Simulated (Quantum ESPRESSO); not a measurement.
# ZnSe (Stilleite): converging a phonon run, part 4 of 7

Aim: how the phonons of ZnSe (Stilleite) move with one setting, and at what cost.

Quantum ESPRESSO 7.5; DFT LDA, scalar-relativistic, plane waves, PseudoDojo norm-conserving pseudopotentials.

So far. Step 18 (Zone-centre response, cutoff 108 Ry): The highest optical mode without the LO-TO term lies at 219.3 cm⁻¹, -0.0 from the run before. Step 19 (The series together: ecutwfc): The loosest runs are far off; in its optical modes the run next to the reference lies 0.03 cm⁻¹ from it. The relaxed cell has a = 5.567 Å (conventional setting).

## (21) Linear response at Γ, k mesh 2×2×2

The response is a sum over the zone, so the k mesh is scanned at a fixed cell.

It starts from a fresh copy of the ground state of step 20.

The input, ph.in:

```
phonons
&inputph
   prefix = 'x'
   outdir = './tmp'
   fildyn = 's.dyn'
   tr2_ph = 1.0d-18
   epsil = .true.
/
0.000000000000 0.000000000000 0.000000000000
```

Started as:

```console
OMP_NUM_THREADS=1 mpirun -n 4 ph.x -nk 2 -in ph.in > ph.out
```

Output:

```text
[banners, grids, parts of the stress and lines that vanish by symmetry left out]
[banner, memory and clock lines left out]
Program PHONON v.7.5

[...]
Exchange-correlation= PW
                           (   1   4   0   0   0   0   0)
[...]
kinetic-energy cut-off    =      86.0000  Ry
     charge density cut-off    =     344.0000  Ry
     convergence threshold     =      1.0E-18
[...]
Exchange-correlation= PW
                           (   1   4   0   0   0   0   0)
[...]
q = (   0.0000000   0.0000000   0.0000000 )
     25 Sym.Ops. (with q -> -q+G )
     G cutoff =  482.1078  (  15641 G-vectors)     FFT grid: ( 45, 45, 45)
     number of k points=     3
[...]
Mode symmetry, T_d (-43m)  point group:
[...]
Dielectric constant
[...]
End of electric fields calculation
          Dielectric constant in cartesian axis
          (     109.498205765       0.000000000      -0.000000000 )
[...]
Ey  (       -0.00000        3.11187        0.00000 )
      Ez  (       -0.00000       -0.00000        3.11187 )
           atom    2  Se    Mean Z*:      -11.19380
      Ex  (      -11.19380       -0.00000        0.00000 )
      Ey  (       -0.00000      -11.19380       -0.00000 )
      Ez  (        0.00000       -0.00000      -11.19380 )
          Effective charges Sum: Mean:       -8.08193
[...]
Effective charges (d Force / dE) in cartesian axis with asr applied:
           atom    1  Zn    Mean Z*:        7.15283
[...]
atom    2  Se    Mean Z*:       -7.15283
[...]
q = (    0.000000000   0.000000000   0.000000000 )
[...]
freq (    1) =       0.059225 [THz] =       1.975529 [cm-1]
     freq (    2) =       0.059225 [THz] =       1.975529 [cm-1]
     freq (    3) =       0.059225 [THz] =       1.975529 [cm-1]
     freq (    4) =       6.572925 [THz] =     219.249162 [cm-1]
     freq (    5) =       6.572925 [THz] =     219.249162 [cm-1]
     freq (    6) =       6.572925 [THz] =     219.249162 [cm-1]
[...]
Mode symmetry, T_d (-43m)  point group:
     freq (   1-   3) =          2.0  [cm-1]   --> T_2  G_15 P_4   I+R
     freq (   4-   6) =        219.2  [cm-1]   --> T_2  G_15 P_4   I+R
```

Run time: 69 s. Hardware: 4 MPI ranks of Arm Neoverse V1, shared host; 4.6 min of CPU time.

## (22) Ground state, k mesh 3×3×3

The input, scf.in:

```
&control
   calculation = 'scf'
   prefix = 'x'
   outdir = './tmp'
   pseudo_dir = './pseudo'
   tprnfor = .true.
   tstress = .true.
/
&system
   ibrav = 0
   nat = 2
   ntyp = 2
   ecutwfc = 86.0
   occupations = 'fixed'
   nbnd = 20
/
&electrons
   conv_thr = 1.0d-12
   mixing_beta = 0.7
   electron_maxstep = 100
/
ATOMIC_SPECIES
 Zn     65.3800  Zn.upf
 Se     78.9710  Se.upf
CELL_PARAMETERS angstrom
    -2.783292649    0.000000000    2.783292649
     0.000000000    2.783292649    2.783292649
    -2.783292649    2.783292649    0.000000000
ATOMIC_POSITIONS crystal
 Zn     0.000000000   0.000000000   0.000000000
 Se     0.250000000   0.250000000   0.250000000
K_POINTS automatic
 3 3 3 0 0 0
```

Started as:

```console
OMP_NUM_THREADS=1 mpirun -n 4 pw.x -nk 4 -in scf.in > scf.out
```

Output:

```text
[banners, grids, parts of the stress and lines that vanish by symmetry left out]
[banner, memory and clock lines left out]
Program PWSCF v.7.5

[...]
kinetic-energy cutoff     =      86.0000  Ry
     charge density cutoff     =     344.0000  Ry
     scf convergence threshold =      1.0E-12
[...]
Exchange-correlation= SLA  PW   NOGX NOGC
                           (   1   4   0   0   0   0   0)
[...]
24 Sym. Ops. (no inversion) found
[...]
number of k points=     4
[...]
End of self-consistent calculation
[...]
highest occupied, lowest unoccupied level (ev):     9.0179   10.2114
!    total energy              =    -660.28016469 Ry
[...]
convergence has been achieved in  11 iterations
[...]
atom    1 type  1   force =    -0.00000000    0.00000000   -0.00000000
     atom    2 type  2   force =     0.00000000   -0.00000000    0.00000000
     Total force =     0.000000     Total SCF correction =     0.000000
[...]
total   stress  (Ry/bohr**3)                   (kbar)     P=       15.16
[...]
XML data file, charge density, pseudopotentials, collected wavefunctions
```

Elapsed: 2.8 s, on 4 MPI ranks.

## (23) Zone-centre response, k mesh 3×3×3

It starts from a fresh copy of the ground state of step 22.

ph.in is that of step 21.

Started as:

```console
OMP_NUM_THREADS=1 mpirun -n 4 ph.x -nk 4 -in ph.in > ph.out
```

Output:

```text
[banners, grids, parts of the stress and lines that vanish by symmetry left out]
[banner, memory and clock lines left out]
Program PHONON v.7.5

[...]
Exchange-correlation= PW
                           (   1   4   0   0   0   0   0)
[...]
kinetic-energy cut-off    =      86.0000  Ry
     charge density cut-off    =     344.0000  Ry
     convergence threshold     =      1.0E-18
[...]
Exchange-correlation= PW
                           (   1   4   0   0   0   0   0)
[...]
q = (   0.0000000   0.0000000   0.0000000 )
     25 Sym.Ops. (with q -> -q+G )
     G cutoff =  482.1078  (  31283 G-vectors)     FFT grid: ( 45, 45, 45)
     number of k points=     4
[...]
Mode symmetry, T_d (-43m)  point group:
[...]
Dielectric constant
[...]
End of electric fields calculation
          Dielectric constant in cartesian axis
          (      31.880295032      -0.000000000      -0.000000000 )
[...]
Ey  (       -0.00000        2.25642       -0.00000 )
      Ez  (        0.00000       -0.00000        2.25642 )
           atom    2  Se    Mean Z*:       -4.94871
      Ex  (       -4.94871        0.00000        0.00000 )
      Ey  (        0.00000       -4.94871       -0.00000 )
      Ez  (        0.00000       -0.00000       -4.94871 )
          Effective charges Sum: Mean:       -2.69229
[...]
Effective charges (d Force / dE) in cartesian axis with asr applied:
           atom    1  Zn    Mean Z*:        3.60257
[...]
atom    2  Se    Mean Z*:       -3.60257
[...]
q = (    0.000000000   0.000000000   0.000000000 )
[...]
freq (    1) =      -0.030225 [THz] =      -1.008186 [cm-1]
     freq (    2) =      -0.030225 [THz] =      -1.008186 [cm-1]
     freq (    3) =      -0.030225 [THz] =      -1.008186 [cm-1]
     freq (    4) =       6.573276 [THz] =     219.260888 [cm-1]
     freq (    5) =       6.573276 [THz] =     219.260888 [cm-1]
     freq (    6) =       6.573276 [THz] =     219.260888 [cm-1]
[...]
Mode symmetry, T_d (-43m)  point group:
     freq (   1-   3) =         -1.0  [cm-1]   --> T_2  G_15 P_4   I+R
     freq (   4-   6) =        219.3  [cm-1]   --> T_2  G_15 P_4   I+R
```

Run time: 60 s. Hardware: 4 MPI ranks; 4 min of CPU time.

## (24) Self-consistent run for the response, k mesh 4×4×4

scf.in, as its differences from that of step 22:

```diff
@@ -32,2 +32,2 @@
 K_POINTS automatic
- 3 3 3 0 0 0
+ 4 4 4 0 0 0
```

Started as:

```console
OMP_NUM_THREADS=1 mpirun -n 4 pw.x -nk 4 -in scf.in > scf.out
```

Output:

```text
[banners, grids, parts of the stress and lines that vanish by symmetry left out]
[banner, memory and clock lines left out]
Program PWSCF v.7.5

[...]
kinetic-energy cutoff     =      86.0000  Ry
     charge density cutoff     =     344.0000  Ry
     scf convergence threshold =      1.0E-12
[...]
Exchange-correlation= SLA  PW   NOGX NOGC
                           (   1   4   0   0   0   0   0)
[...]
24 Sym. Ops. (no inversion) found
[...]
number of k points=     8
[...]
End of self-consistent calculation
[...]
highest occupied, lowest unoccupied level (ev):     8.9500   10.1809
!    total energy              =    -660.29814012 Ry
[...]
convergence has been achieved in  10 iterations
[...]
atom    1 type  1   force =     0.00000000    0.00000000    0.00000000
     atom    2 type  2   force =     0.00000000    0.00000000    0.00000000
     Total force =     0.000000     Total SCF correction =     0.000000
[...]
total   stress  (Ry/bohr**3)                   (kbar)     P=        4.02
[...]
XML data file, charge density, pseudopotentials, collected wavefunctions
```

Run time: 4.2 s. Hardware: 4 MPI ranks; 16 s of CPU time.

## (25) Linear response at Γ, k mesh 4×4×4

It starts from a fresh copy of the ground state of step 24.

ph.in is that of step 23.

Started as:

```console
OMP_NUM_THREADS=1 mpirun -n 4 ph.x -nk 4 -in ph.in > ph.out
```

Output:

```text
[banners, grids, parts of the stress and lines that vanish by symmetry left out]
[banner, memory and clock lines left out]
Program PHONON v.7.5

[...]
Exchange-correlation= PW
                           (   1   4   0   0   0   0   0)
[...]
kinetic-energy cut-off    =      86.0000  Ry
     charge density cut-off    =     344.0000  Ry
     convergence threshold     =      1.0E-18
[...]
Exchange-correlation= PW
                           (   1   4   0   0   0   0   0)
[...]
q = (   0.0000000   0.0000000   0.0000000 )
     25 Sym.Ops. (with q -> -q+G )
     G cutoff =  482.1078  (  31283 G-vectors)     FFT grid: ( 45, 45, 45)
     number of k points=     8
[...]
Mode symmetry, T_d (-43m)  point group:
[...]
Dielectric constant
[...]
End of electric fields calculation
          Dielectric constant in cartesian axis
          (      17.094477061       0.000000000       0.000000000 )
[...]
Ey  (       -0.00000        2.08659        0.00000 )
      Ez  (       -0.00000        0.00000        2.08659 )
           atom    2  Se    Mean Z*:       -3.15655
      Ex  (       -3.15655       -0.00000        0.00000 )
      Ey  (        0.00000       -3.15655       -0.00000 )
      Ez  (        0.00000       -0.00000       -3.15655 )
          Effective charges Sum: Mean:       -1.06996
[...]
Effective charges (d Force / dE) in cartesian axis with asr applied:
           atom    1  Zn    Mean Z*:        2.62157
[...]
atom    2  Se    Mean Z*:       -2.62157
[...]
q = (    0.000000000   0.000000000   0.000000000 )
[...]
freq (    1) =      -0.083770 [THz] =      -2.794277 [cm-1]
     freq (    2) =      -0.083770 [THz] =      -2.794277 [cm-1]
     freq (    3) =      -0.083770 [THz] =      -2.794277 [cm-1]
     freq (    4) =       6.572646 [THz] =     219.239879 [cm-1]
     freq (    5) =       6.572646 [THz] =     219.239879 [cm-1]
     freq (    6) =       6.572646 [THz] =     219.239879 [cm-1]
[...]
Mode symmetry, T_d (-43m)  point group:
     freq (   1-   3) =         -2.8  [cm-1]   --> T_2  G_15 P_4   I+R
     freq (   4-   6) =        219.2  [cm-1]   --> T_2  G_15 P_4   I+R
```

Wall time 1.9 min (4 MPI ranks).

## (26) Ground state, k mesh 6×6×6

scf.in, as its differences from that of step 24:

```diff
@@ -32,2 +32,2 @@
 K_POINTS automatic
- 4 4 4 0 0 0
+ 6 6 6 0 0 0
```

Started as:

```console
OMP_NUM_THREADS=1 mpirun -n 4 pw.x -nk 4 -in scf.in > scf.out
```

Output:

```text
[banners, grids, parts of the stress and lines that vanish by symmetry left out]
[banner, memory and clock lines left out]
Program PWSCF v.7.5

[...]
kinetic-energy cutoff     =      86.0000  Ry
     charge density cutoff     =     344.0000  Ry
     scf convergence threshold =      1.0E-12
[...]
Exchange-correlation= SLA  PW   NOGX NOGC
                           (   1   4   0   0   0   0   0)
[...]
24 Sym. Ops. (no inversion) found
[...]
number of k points=    16
[...]
End of self-consistent calculation
[...]
highest occupied, lowest unoccupied level (ev):     8.9207   10.1680
!    total energy              =    -660.30352577 Ry
[...]
convergence has been achieved in  10 iterations
[...]
atom    1 type  1   force =    -0.00000000   -0.00000000    0.00000000
     atom    2 type  2   force =     0.00000000   -0.00000000    0.00000000
     Total force =     0.000000     Total SCF correction =     0.000000
[...]
total   stress  (Ry/bohr**3)                   (kbar)     P=        0.28
[...]
XML data file, charge density, pseudopotentials, collected wavefunctions
```

Elapsed: 7.4 s, on 4 MPI ranks.

## (27) Zone-centre response, k mesh 6×6×6

It starts from a fresh copy of the ground state of step 26.

ph.in is that of step 25.

Started as:

```console
OMP_NUM_THREADS=1 mpirun -n 4 ph.x -nk 4 -in ph.in > ph.out
```

Output:

```text
[banners, grids, parts of the stress and lines that vanish by symmetry left out]
[banner, memory and clock lines left out]
Program PHONON v.7.5

[...]
Exchange-correlation= PW
                           (   1   4   0   0   0   0   0)
[...]
kinetic-energy cut-off    =      86.0000  Ry
     charge density cut-off    =     344.0000  Ry
     convergence threshold     =      1.0E-18
[...]
Exchange-correlation= PW
                           (   1   4   0   0   0   0   0)
[...]
q = (   0.0000000   0.0000000   0.0000000 )
     25 Sym.Ops. (with q -> -q+G )
     G cutoff =  482.1078  (  31283 G-vectors)     FFT grid: ( 45, 45, 45)
     number of k points=    16
[...]
Mode symmetry, T_d (-43m)  point group:
[...]
Dielectric constant
[...]
End of electric fields calculation
          Dielectric constant in cartesian axis
          (       9.954853327      -0.000000000      -0.000000000 )
[...]
Ey  (       -0.00000        2.00084        0.00000 )
      Ez  (        0.00000        0.00000        2.00084 )
           atom    2  Se    Mean Z*:       -2.21152
      Ex  (       -2.21152       -0.00000        0.00000 )
      Ey  (       -0.00000       -2.21152        0.00000 )
      Ez  (        0.00000        0.00000       -2.21152 )
          Effective charges Sum: Mean:       -0.21068
[...]
Effective charges (d Force / dE) in cartesian axis with asr applied:
           atom    1  Zn    Mean Z*:        2.10618
[...]
atom    2  Se    Mean Z*:       -2.10618
[...]
q = (    0.000000000   0.000000000   0.000000000 )
[...]
freq (    1) =      -0.047592 [THz] =      -1.587485 [cm-1]
     freq (    2) =      -0.047592 [THz] =      -1.587485 [cm-1]
     freq (    3) =      -0.047592 [THz] =      -1.587485 [cm-1]
     freq (    4) =       6.573563 [THz] =     219.270452 [cm-1]
     freq (    5) =       6.573563 [THz] =     219.270452 [cm-1]
     freq (    6) =       6.573563 [THz] =     219.270452 [cm-1]
[...]
Mode symmetry, T_d (-43m)  point group:
     freq (   1-   3) =         -1.6  [cm-1]   --> T_2  G_15 P_4   I+R
     freq (   4-   6) =        219.3  [cm-1]   --> T_2  G_15 P_4   I+R
```

The job ended after 3.7 min (4 MPI ranks).

## (28) Linear response at Γ, k mesh 8×8×8

It starts from a fresh copy of the ground state of step 4.

ph.in is that of step 27.

Output:

```text
[banners, grids, parts of the stress and lines that vanish by symmetry left out]
[banner, memory and clock lines left out]
Program PHONON v.7.5

[...]
Exchange-correlation= PW
                           (   1   4   0   0   0   0   0)
[...]
kinetic-energy cut-off    =      86.0000  Ry
     charge density cut-off    =     344.0000  Ry
     convergence threshold     =      1.0E-18
[...]
Exchange-correlation= PW
                           (   1   4   0   0   0   0   0)
[...]
q = (   0.0000000   0.0000000   0.0000000 )
     25 Sym.Ops. (with q -> -q+G )
     G cutoff =  482.1078  (  31283 G-vectors)     FFT grid: ( 45, 45, 45)
     number of k points=    29
[...]
Mode symmetry, T_d (-43m)  point group:
[...]
Dielectric constant
[...]
End of electric fields calculation
          Dielectric constant in cartesian axis
          (       8.347850934       0.000000000      -0.000000000 )
[...]
Ey  (       -0.00000        1.97893        0.00000 )
      Ez  (       -0.00000        0.00000        1.97893 )
           atom    2  Se    Mean Z*:       -2.03014
      Ex  (       -2.03014        0.00000        0.00000 )
      Ey  (        0.00000       -2.03014        0.00000 )
      Ez  (       -0.00000        0.00000       -2.03014 )
          Effective charges Sum: Mean:       -0.05121
[...]
Effective charges (d Force / dE) in cartesian axis with asr applied:
           atom    1  Zn    Mean Z*:        2.00453
[...]
atom    2  Se    Mean Z*:       -2.00453
[...]
q = (    0.000000000   0.000000000   0.000000000 )
[...]
freq (    1) =      -0.047023 [THz] =      -1.568519 [cm-1]
     freq (    2) =      -0.047023 [THz] =      -1.568519 [cm-1]
     freq (    3) =      -0.047023 [THz] =      -1.568519 [cm-1]
     freq (    4) =       6.574390 [THz] =     219.298054 [cm-1]
     freq (    5) =       6.574390 [THz] =     219.298054 [cm-1]
     freq (    6) =       6.574390 [THz] =     219.298054 [cm-1]
[...]
Mode symmetry, T_d (-43m)  point group:
     freq (   1-   3) =         -1.6  [cm-1]   --> T_2  G_15 P_4   I+R
     freq (   4-   6) =        219.3  [cm-1]   --> T_2  G_15 P_4   I+R
```

The job ended after 7.4 min (4 MPI ranks; 29 min of CPU time).

The highest optical mode without the LO-TO term lies at 219.3 cm⁻¹, +0.0 from the run before.

## (29) Ground state, k mesh 12×12×12

scf.in, as its differences from that of step 26:

```diff
@@ -32,2 +32,2 @@
 K_POINTS automatic
- 6 6 6 0 0 0
+ 12 12 12 0 0 0
```

Started as:

```console
OMP_NUM_THREADS=1 mpirun -n 4 pw.x -nk 4 -in scf.in > scf.out
```

Output:

```text
[banners, grids, parts of the stress and lines that vanish by symmetry left out]
[banner, memory and clock lines left out]
Program PWSCF v.7.5

[...]
kinetic-energy cutoff     =      86.0000  Ry
     charge density cutoff     =     344.0000  Ry
     scf convergence threshold =      1.0E-12
[...]
Exchange-correlation= SLA  PW   NOGX NOGC
                           (   1   4   0   0   0   0   0)
[...]
24 Sym. Ops. (no inversion) found
[...]
number of k points=    72
[...]
End of self-consistent calculation
[...]
highest occupied, lowest unoccupied level (ev):     8.9160   10.1660
!    total energy              =    -660.30407581 Ry
[...]
convergence has been achieved in  11 iterations
[...]
atom    1 type  1   force =    -0.00000000    0.00000000   -0.00000000
     atom    2 type  2   force =    -0.00000000    0.00000000   -0.00000000
     Total force =     0.000000     Total SCF correction =     0.000000
[...]
total   stress  (Ry/bohr**3)                   (kbar)     P=       -0.01
[...]
XML data file, charge density, pseudopotentials, collected wavefunctions
```

It took 31 s on 4 MPI ranks; 2.1 min of CPU time.

## (30) Zone-centre response, k mesh 12×12×12

It starts from a fresh copy of the ground state of step 29.

ph.in is that of step 28.

Started as:

```console
OMP_NUM_THREADS=1 mpirun -n 4 ph.x -nk 4 -in ph.in > ph.out
```

Output:

```text
[banners, grids, parts of the stress and lines that vanish by symmetry left out]
[banner, memory and clock lines left out]
Program PHONON v.7.5

[...]
Exchange-correlation= PW
                           (   1   4   0   0   0   0   0)
[...]
kinetic-energy cut-off    =      86.0000  Ry
     charge density cut-off    =     344.0000  Ry
     convergence threshold     =      1.0E-18
[...]
Exchange-correlation= PW
                           (   1   4   0   0   0   0   0)
[...]
q = (   0.0000000   0.0000000   0.0000000 )
     25 Sym.Ops. (with q -> -q+G )
     G cutoff =  482.1078  (  31283 G-vectors)     FFT grid: ( 45, 45, 45)
     number of k points=    72
[...]
Mode symmetry, T_d (-43m)  point group:
[...]
Dielectric constant
[...]
End of electric fields calculation
          Dielectric constant in cartesian axis
          (       7.671699396       0.000000000       0.000000000 )
[...]
Ey  (       -0.00000        1.96918        0.00000 )
      Ez  (       -0.00000        0.00000        1.96918 )
           atom    2  Se    Mean Z*:       -1.97450
      Ex  (       -1.97450        0.00000       -0.00000 )
      Ey  (        0.00000       -1.97450       -0.00000 )
      Ez  (       -0.00000       -0.00000       -1.97450 )
          Effective charges Sum: Mean:       -0.00533
[...]
Effective charges (d Force / dE) in cartesian axis with asr applied:
           atom    1  Zn    Mean Z*:        1.97184
[...]
atom    2  Se    Mean Z*:       -1.97184
[...]
q = (    0.000000000   0.000000000   0.000000000 )
[...]
freq (    1) =      -0.049337 [THz] =      -1.645694 [cm-1]
     freq (    2) =      -0.049337 [THz] =      -1.645694 [cm-1]
     freq (    3) =      -0.049337 [THz] =      -1.645694 [cm-1]
     freq (    4) =       6.574739 [THz] =     219.309670 [cm-1]
     freq (    5) =       6.574739 [THz] =     219.309670 [cm-1]
     freq (    6) =       6.574739 [THz] =     219.309670 [cm-1]
[...]
Mode symmetry, T_d (-43m)  point group:
     freq (   1-   3) =         -1.6  [cm-1]   --> T_2  G_15 P_4   I+R
     freq (   4-   6) =        219.3  [cm-1]   --> T_2  G_15 P_4   I+R
```

The job ended after 17 min (4 MPI ranks).

The highest optical mode without the LO-TO term lies at 219.3 cm⁻¹, +0.0 from the run before.

## (31) The series together: k divisions

No sum rule. Series, by row:

| k divisions (longest) | mode 1 (cm⁻¹) | mode 2 (cm⁻¹) | mode 3 (cm⁻¹) | mode 4 (cm⁻¹) | mode 5 (cm⁻¹) | mode 6 (cm⁻¹) | mean ε∞ | pressure (GPa) | CPU time (s) |
| --- | --- | --- | --- | --- | --- | --- | --- | --- | --- |
| 2 | 1.98 | 1.98 | 1.98 | 219.2 | 219.2 | 219.2 | 109.5 | 6.5 | 287.4 |
| 3 | -1.01 | -1.01 | -1.01 | 219.3 | 219.3 | 219.3 | 31.88 | 1.52 | 250.4 |
| 4 | -2.79 | -2.79 | -2.79 | 219.2 | 219.2 | 219.2 | 17.09 | 0.4 | 465.8 |
| 6 | -1.59 | -1.59 | -1.59 | 219.3 | 219.3 | 219.3 | 9.955 | 0.03 | 927.7 |
| 8 | -1.57 | -1.57 | -1.57 | 219.3 | 219.3 | 219.3 | 8.348 | 0 | 1825 |
| 12 | -1.65 | -1.65 | -1.65 | 219.3 | 219.3 | 219.3 | 7.672 | 0 | 4109 |

Shifts of the modes along the series. Table of frequency less that of the tightest run, optical mode 1 by k divisions:

| k divisions | frequency less that of the tightest run, optical mode 1 (cm⁻¹) |
| --- | --- |
| 2.00 | -0.06 |
| 3.00 | -0.05 |
| 4.00 | -0.07 |
| 6.00 | -0.04 |
| 8.00 | -0.01 |
| 12.00 | 0 |

The optical modes lie up to 0.1 cm⁻¹ from the reference run of the series, and 0.01 cm⁻¹ in the run next to it. These are the frequencies of ph.x before the sum rule.

(Part 4 of 7 ends here.)

[Host names and launcher messages were left out of these logs when they were recorded.]

[Logs are printed without paths, hosts, clocks, repeated set-up lines and the standing remarks that a program may print on its own settings, such as how far it seeks lower states.]

[Hosts, paths, dates, database ids (printed as entryN), source tags and the programs' standing remarks are cut or masked in the printed files.]
